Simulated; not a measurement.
# GaAs (F-43m): from the cell to its phonons, part 3 of 4

Wanted: phonon frequencies of GaAs (F-43m) and what follows from them.

DFT LDA, scalar-relativistic, plane waves, PAW; PAW set soft_1.

So far. Step 5 (Relaxing to small forces for the phonons, k-mesh …): The forces vanish by symmetry and the pressure is 0.003 GPa, within the tolerances set. The cell now holds 21.99 Å³/atom. Step 6 (Linear response at the zone centre): Before it was imposed, the acoustic sum rule was missed by 2.6e-4 eV/Å² and the charge sum rule by 9.2e-5 e. Small misses are needed for a sound result but don't prove that mesh and cutoff are converged. The relaxed cell has a = 5.603 Å (conventional setting).

## (7) Phonons on a q mesh

Stability and thermal properties need the whole zone. Linear response on a 4×4×4 q mesh gives force constants as far as a supercell of that size would, and the tensors from the zone-centre run are typed in so that the long-range dipole term is interpolated apart.

Input file input.yaml:

```yaml
crystal:
  lattice:
    - [0.0, 2.8016813138, 2.8016813138]
    - [2.8016813138, 0.0, 2.8016813138]
    - [2.8016813138, 2.8016813138, 0.0]
  atoms:
    - { symbol: Ga, position: [0.0, 0.0, 0.0] }
    - { symbol: As, position: [0.25, 0.25, 0.25] }
kpoints:
  mp_grid: { grid: [20, 20, 20] }
hamiltonian:
  xc: lda
  pseudopotentials: { kind: paw, paw: { folder: soft_1 }, xc_functional: pbe }
scf:
  occupations: { method: fixed }
output:
  eigenvalues: true
phonons:
  method: dfpt
  qmesh: [4, 4, 4]
  temperatures: { t_max: 1000, t_step: 50 }
  qpath:
    path:
      - [[0.0, 0.0, 0.0], [-0.5, -0.5, 0.0], [-0.375, -0.375, 0.25]]
      - [[-0.375, 0.0, 0.375], [0.0, 0.0, 0.0], [0.0, 0.0, 0.5], [-0.5, -0.25, 0.25], [-0.5, -0.5, 0.0]]
    npoints: 10
  non_analytic_term:
    high_frequency_dielectric_tensor: [[13.9726, 0.0, 0.0], [0.0, 13.9726, 0.0], [0.0, 0.0, 13.9726]]
    born_effective_charges:
      - { species: Ga, tensor: [[2.0604, 0.0, 0.0], [0.0, 2.0604, 0.0], [0.0, 0.0, 2.0604]] }
      - { species: As, tensor: [[-2.0604, 0.0, 0.0], [0.0, -2.0604, 0.0], [0.0, 0.0, -2.0604]] }
    source: "zone-centre run at this cell"
```

Launch:

```console
$ dft run input.yaml --threads 8 --pin off --max-ram 16384MiB --backend cpu --events-out ev --progress --plain --runs-dir out
```

Numbers of over 12 decimals in the logs are rounded to 6 here.

The program printed:

```text
Warning: phonons: the dynamical matrix that this run interpolates holds no multipole term above the dipole-dipole one, and a site of this crystal is no centre of inversion, so its interpolated transverse optical and acoustic branches and sound speeds can stay off near Gamma, and the density of states and the thermodynamics with them. What a run solves at a wave vector of phonons.qpoints, Gamma apart, where the deck admits one, is free of this, and under fd what a larger phonons.supercell samples
[...]
Crystal: 2 atoms, lattice volume = 43.983 Å³
Basis set: ecut = 420 eV, 869 PW (Γ), exchange–correlation on 54×54×54 points (8 copies of the dense FFT grid, shifted against one another)
Bands: 18, of which v1, the nominal top of the filled ones, is band 14 counted from 1 (13 counted from 0)
Symmetry: 24 space group operations
k-points: 256 of 8000 (time reversal used)
[...]
SCF iter   1: F=—  HF=-8481.461267 eV  |F-HF|=—  |Δ(HF+E_count)|=         —  Δρ=4.26e-2  dr2=5.02e-1  ethr=3.10e-3  ⟨swp⟩=4.7  Hψ=20078  notcnv=0  defer=455
[...]
SCF iter  10: F=-8481.307512 eV  HF=-8481.307512 eV  |F-HF|=0.00e0  |Δ(HF+E_count)|=  1.82e-12  Δρ=2.56e-8  dr2=2.36e-13  ethr=1.00e-12  ⟨swp⟩=6.8  Hψ=25664  notcnv=0
SCF 1 converged in 10 iterations: F = -8481.307512 eV  dr2 = 2.36e-13
[...]
DFPT response loops at q = (0, 0, 0) (fractional): preconditioner auto → none (the input reference at scf.mixing.eps_inf says where Resta's filter doesn't serve); β = 0.50; Broyden in place of MSR1
[...]
phonons.qmesh, q = [0.0000, 0.2500, -0.5000]: its response loops start from zero, take more passes and end by a threshold: the memory limit or budget leaves too little room for the subspace of the ground state's own states beside the solves, or none could be made (phonons.method)
[...]
SCF converged after 10 iterations
Free energy (F): -8481.307512 eV
[...]
Internal energy: -8481.307512 eV  (E = F + TS)
E sigma→0 (E₀):  -8481.307512 eV
Fermi energy:    7.971421 eV
[...]
--- Band table (eV; the first three rows and the last of 256) ---
  k-point 0: bands = [... 10 lower, -5.0051, 7.9714, 7.9714, 7.9714, 8.4615, 11.6686, 11.6686, 11.6686]
  k-point 1: bands = [... 10 lower, -4.9744, 7.3157, 7.9265, 7.9265, 8.9831, 11.7091, 11.7346, 11.7346]
  k-point 2: bands = [... 10 lower, -4.8832, 6.4136, 7.8047, 7.8047, 9.4361, 11.9128, 11.9128, 11.9224]
  k-point 255: bands = [... 10 lower, -2.3325, 1.1737, 4.2895, 4.4802, 12.6258, 12.6346, 13.3621, 13.9431]
--- Phonons (Γ-DFPT): 2 representative perturbations + reference (Σ response iterations 7) ---
  ASR residual: 1.500e-5 → 0.000e0 eV/Å²; symmetrization residual: 1.242e-6 eV/Å²
  ASR residual per site (eV/Å²): 8.37e-6 1.50e-5
  Γ frequencies (cm⁻¹): 0.00 0.00 0.00 268.68 268.68 268.68
--- Phonons (arbitrary-q DFPT): 8 irreducible q on the 4×4×4 mesh ---
  q = [0.0000, 0.0000, 0.0000] (star 1, of the zone-centre solve; hermiticity 2.59e-7, symmetrization 4.68e-12): -0.00 -0.00 -0.00 268.68 268.68 268.68
  q = [0.0000, 0.0000, 0.2500] (star 8, 2 solved perturbations on 4200 of 8000 k-point pairs; hermiticity 4.99e-7, symmetrization 1.98e-12): 50.48 50.48 129.01 262.81 262.81 271.98
[...]
q = [0.0000, 0.2500, 0.2500] (star 6, 4 solved perturbations in 6840 linear systems a pass and spin channel, the states on 2210 of 8000 k-point pairs; hermiticity 9.23e-7, symmetrization 1.30e-12): 68.06 68.06 131.59 255.78 255.78 275.92
[...]
sum rule: each row above includes the acoustic sum rule's correction from the zone centre's row sums; it moved no ω² by more than (0.23 cm⁻¹)²
  mesh force constants: q→R imaginary residual 1.90e-18; ASR residual 1.500e-5 → 0.000e0 eV/Å²; symmetrization residual 3.553e-15 eV/Å²
  interpolated dispersion: 63 rows × 6 modes
  density of states and harmonic sums: on the 20×20×20 q-mesh, interpolated from the force constants of a 4×4×4 supercell (with the dipole–dipole term of supplied tensors)
  largest difference from the sums on the solved wave vectors: F 1.09e-2 eV, S 1.49e-5 and C_V 4.00e-6 eV/K
  zero-point energy: 0.067449 eV/cell   skipped modes (ω ≤ 0): 3   left out of the sums: 6.25e-5 of the cell's modes: C_V's classical limit lies that fraction below 3 k_B per atom; for a crystal, a wire or a layer, F and S can be off by more, and a phonons.interpolated_qmesh denser along its periods is the remedy for the sampling
```

The job ended after 15 min (8 threads of Intel Xeon at 2.70GHz, shared host; peak memory 11 GiB).

Numbers from this step:

* sum-rule residual before enforcement: 1.50e-5 eV/Å²
* lowest frequency on the path: 0 cm⁻¹
* highest frequency on the path or at a solved wavevector: 285.7 cm⁻¹
* mean frequency: 181.4 cm⁻¹
* Debye temperature (second moment): 369 K
* logarithmic mean frequency: 158.5 cm⁻¹
* lowest mode on the q mesh (acoustic modes at Γ apart): 50.48 cm⁻¹
* zero-point energy per atom: 33.72 meV
* heat capacity at 300 K: 23.18 J/(mol atoms K)
* vibrational entropy at 300 K: 32.69 J/(mol atoms K)

Frequencies (cm⁻¹) solved at each irreducible wavevector; negative means imaginary. Frequencies by wavevector, by row:

```
q in reciprocal lattice units  star  mode 1  mode 2  mode 3  mode 4  mode 5  mode 6
                        0 0 0     1       0       0       0   268.7   268.7   268.7
                     0 0 0.25     8    50.5    50.5     129   262.8   262.8     272
                     0 0 -0.5     4    59.5    59.5   205.9   236.7   261.7   261.7
                  0 0.25 0.25     6    68.1    68.1   131.6   255.8   255.8   275.9
                  0 0.25 -0.5    24    74.4   101.1   178.2   233.6   254.7   265.6
                 0 0.25 -0.25    12    71.8   100.9   159.1   235.4   256.3   270.2
                  0 -0.5 -0.5     3    75.4    75.4   220.9     236   253.6   253.6
              0.25 -0.5 -0.25     6    96.6   108.4   197.1   203.3   254.2   265.2
```

Interpolated from a 4×4×4 q mesh, with the LO-TO term (at Γ the limit along the path; where Γ stands inside the path, tables give the limit on arrival). The phonon branches at the labelled points (cm⁻¹):

```
    point  branch 1  branch 2  branch 3  branch 4  branch 5  branch 6
        Γ         0         0         0       269       269       286
  halfway        68        68       132       256       256       276
        X        75        75       221       236       254       254
  halfway        78        86       214       228       253       259
        U        81       102       200       214       253       266
jump to K        81       102       200       214       253       266
  halfway        59        88       133       255       260       269
        Γ         0         0         0       269       269       286
  halfway        50        50       129       263       263       272
        L        60        60       206       237       262       262
  halfway        78        96       186       224       257       267
        W        97       108       197       203       254       265
  halfway        86        91       208       220       255       260
        X        75        75       221       236       254       254
```

The phonon branches as a text plot (rows in cm⁻¹):

```
    280 |*******                  **********
    268 |****   **      **********************    ************
    256 |    ********************            ********************
    244 |           *          *               **
    232 |            ***     **                  *****         **
    220 |            ** *** *                         ***    ****
    208 |           *  *** *                     **      ******
    196 |         **      *                     *  **    ****
    185 |                  *                   *     ****
    173 |        *          *                 *
    161 |                    **
    149 |       *              *             *
    137 |      *                *
    125 |                                   *
    113 |    **                  *                       ***
    101 |                *******           *          ********
     89 |              **       * **                 * **   ***
     77 |   *   ***************  *        *         ***       ***
     65 |      *               *    *             ***
     54 |  ****                 ****     *  ******
     42 |                         ***      *
     30 | **                        **  ***
     18 | *                          *  *
      6 |*                            **
         Γ           X  U|K            Γ         L        W     X
```

Tetrahedra on a 20×20×20 mesh, mean over bins of 5 cm-1. Interpolated from a 4×4×4 q mesh. Table of phonon density of states by wavenumber; read off at these points:

wavenumber (cm⁻¹), phonon density of states (1/cm⁻¹/cell) and a bar:
```
        2      0.000 
       12      0.000 
       18      0.001 
       28      0.002 
       32      0.002 #
       42      0.005 #
       48      0.006 ##
       58      0.016 ####
       62      0.031 #######
       72      0.039 #########
       78      0.059 ##############
       88      0.038 #########
       92      0.036 #########
      102      0.040 ##########
      112      0.002 #
      118      0.003 #
      128      0.003 #
      132      0.004 #
      142      0.005 #
      148      0.006 #
      158      0.008 ##
      162      0.010 ##
      172      0.014 ###
      178      0.017 ####
      182      0.026 ######
      188      0.025 ######
      198      0.011 ###
      202      0.006 ##
      212      0.012 ###
      218      0.017 ####
      228      0.021 #####
      232      0.022 #####
      242      0.017 ####
      248      0.017 ####
      258      0.120 #############################
      262      0.099 ########################
      268      0.124 ##############################
      272      0.014 ###
      278      0.009 ##
      288      0.000
```

The partial phonon density of states has structure finer than the step of the table below, so its rows give means over 10 cm⁻¹, whole bins alone (the curve runs from -10 to 304 cm⁻¹). Peaks (cm⁻¹: height): As 76.9: 0.0256, 185.4: 0.0167, 256.5: 0.0669, 266.4: 0.0694; Ga 76.9: 0.0306, 185.4: 0.0134, 232.8: 0.0156, 256.5: 0.0600.

Phonopy on the run's constants, 17x17x17 mesh, Gaussian sigma 2.2 cm-1. Interpolated from a 4×4×4 q mesh. Partial phonon density of states against wavenumber; means over each step; values in 1/cm⁻¹/cell:

```
wavenumber (cm⁻¹)       As       Ga
                0   3.1e-5   2.7e-5
               10   1.0e-4   9.6e-5
               20   3.4e-4   3.2e-4
               30  0.00119  0.00114
               40  0.00198  0.00194
               50  0.00397  0.00400
               60   0.0117   0.0123
               70   0.0177   0.0199
               80   0.0228   0.0279
               90   0.0160   0.0209
              100   0.0147   0.0199
              110  0.00388  0.00490
              120  0.00142  0.00131
              130  0.00196  0.00180
              140  0.00259  0.00237
              150  0.00348  0.00317
              160  0.00464  0.00419
              170  0.00655  0.00581
              180   0.0112  0.00938
              190   0.0116  0.00826
              200  0.00622  0.00309
              210  0.00468  0.00527
              220  0.00749   0.0107
              230  0.00894   0.0120
              240  0.00828   0.0101
              250   0.0260   0.0238
              260   0.0611   0.0533
              270   0.0356   0.0281
              280  0.00354  0.00380
              290   3.1e-4   3.4e-4
```

Second derivatives of the energy by pair, one row for each kind of neighbour of each atom listed. Each entry sums the pair over the periodic images of the supercell that the q mesh stands for, and in a polar crystal it holds the long-range dipole part too. Force constants by pair, by row:

```
atom  neighbour  distance (Å)  third of the trace (eV/Å²)  along the pair's line (eV/Å²)
 Ga1     itself             0                       9.697                              –
 Ga1         As         2.426                      -2.442                         -6.066
 Ga1         Ga         3.962                      0.0369                        -0.4397
 Ga1         As         4.646                      0.0089                         0.0647
 Ga1         Ga         5.603                     -0.0187                        -0.0429
 Ga1         As         6.106                      -0.022                         0.1056
 Ga1         Ga         6.863                     -0.0248                        -0.0627
 Ga1         As         7.279                      0.0106                         0.0186
 Ga1         As         7.279                       0.011                         0.0173
 As2     itself             0                       11.29                              –
 As2         Ga         2.426                      -2.442                         -6.066
 As2         As         3.962                     -0.1084                        -0.4946
 As2         Ga         4.646                      0.0089                         0.0647
 As2         As         5.603                     -0.0074                        -0.0127
 As2         Ga         6.106                      -0.022                         0.1056
 As2         As         6.863                     -0.0057                        -0.0186
 As2         Ga         7.279                      0.0106                         0.0186
 As2         Ga         7.279                       0.011                         0.0173
```

Harmonic thermodynamic functions per atom, from the density of states. Interpolated from a 4×4×4 q mesh. Thermodynamic functions, by row:

```
T (K)  F_vib (meV/atom)  S (J/mol-atom/K)  C_V (J/mol-atom/K)
    0             33.72                 0                   0
   50             33.14             3.681               6.827
  100             29.36             10.96               14.61
  200             11.07             23.64               21.27
  300            -18.37             32.69               23.18
  400            -55.92             39.48               23.92
  500            -99.72             44.86               24.28
  600            -148.6              49.3               24.48
  700            -201.7             53.09                24.6
  800            -258.5             56.38               24.68
  900            -318.4             59.29               24.73
 1000            -381.2              61.9               24.77
```

Harmonic mean-square displacement, third of the trace. Interpolated from a 4×4×4 q mesh. Mean square displacements, by row:

```
T (K)  Ga1 U_eq (Å²)  As2 U_eq (Å²)
    0        0.00187        0.00164
  100        0.00341        0.00296
  300        0.00886        0.00761
  600        0.01744        0.01495
```

Symmetry leaves 8 wavevectors to solve. The lowest mode among them, the acoustic zeros apart, lies at q = (0, 0, 0.25) and is real, 50.5 cm⁻¹.

(Part 3 of 4 ends here.)

[Logs are printed without paths, hosts, clocks, repeated set-up lines and the standing remarks that a program may print on its own settings, such as how far it seeks lower states.]

[Hosts, paths, dates, database ids (printed as entryN), source tags and the programs' standing remarks are cut or masked in the printed files.]
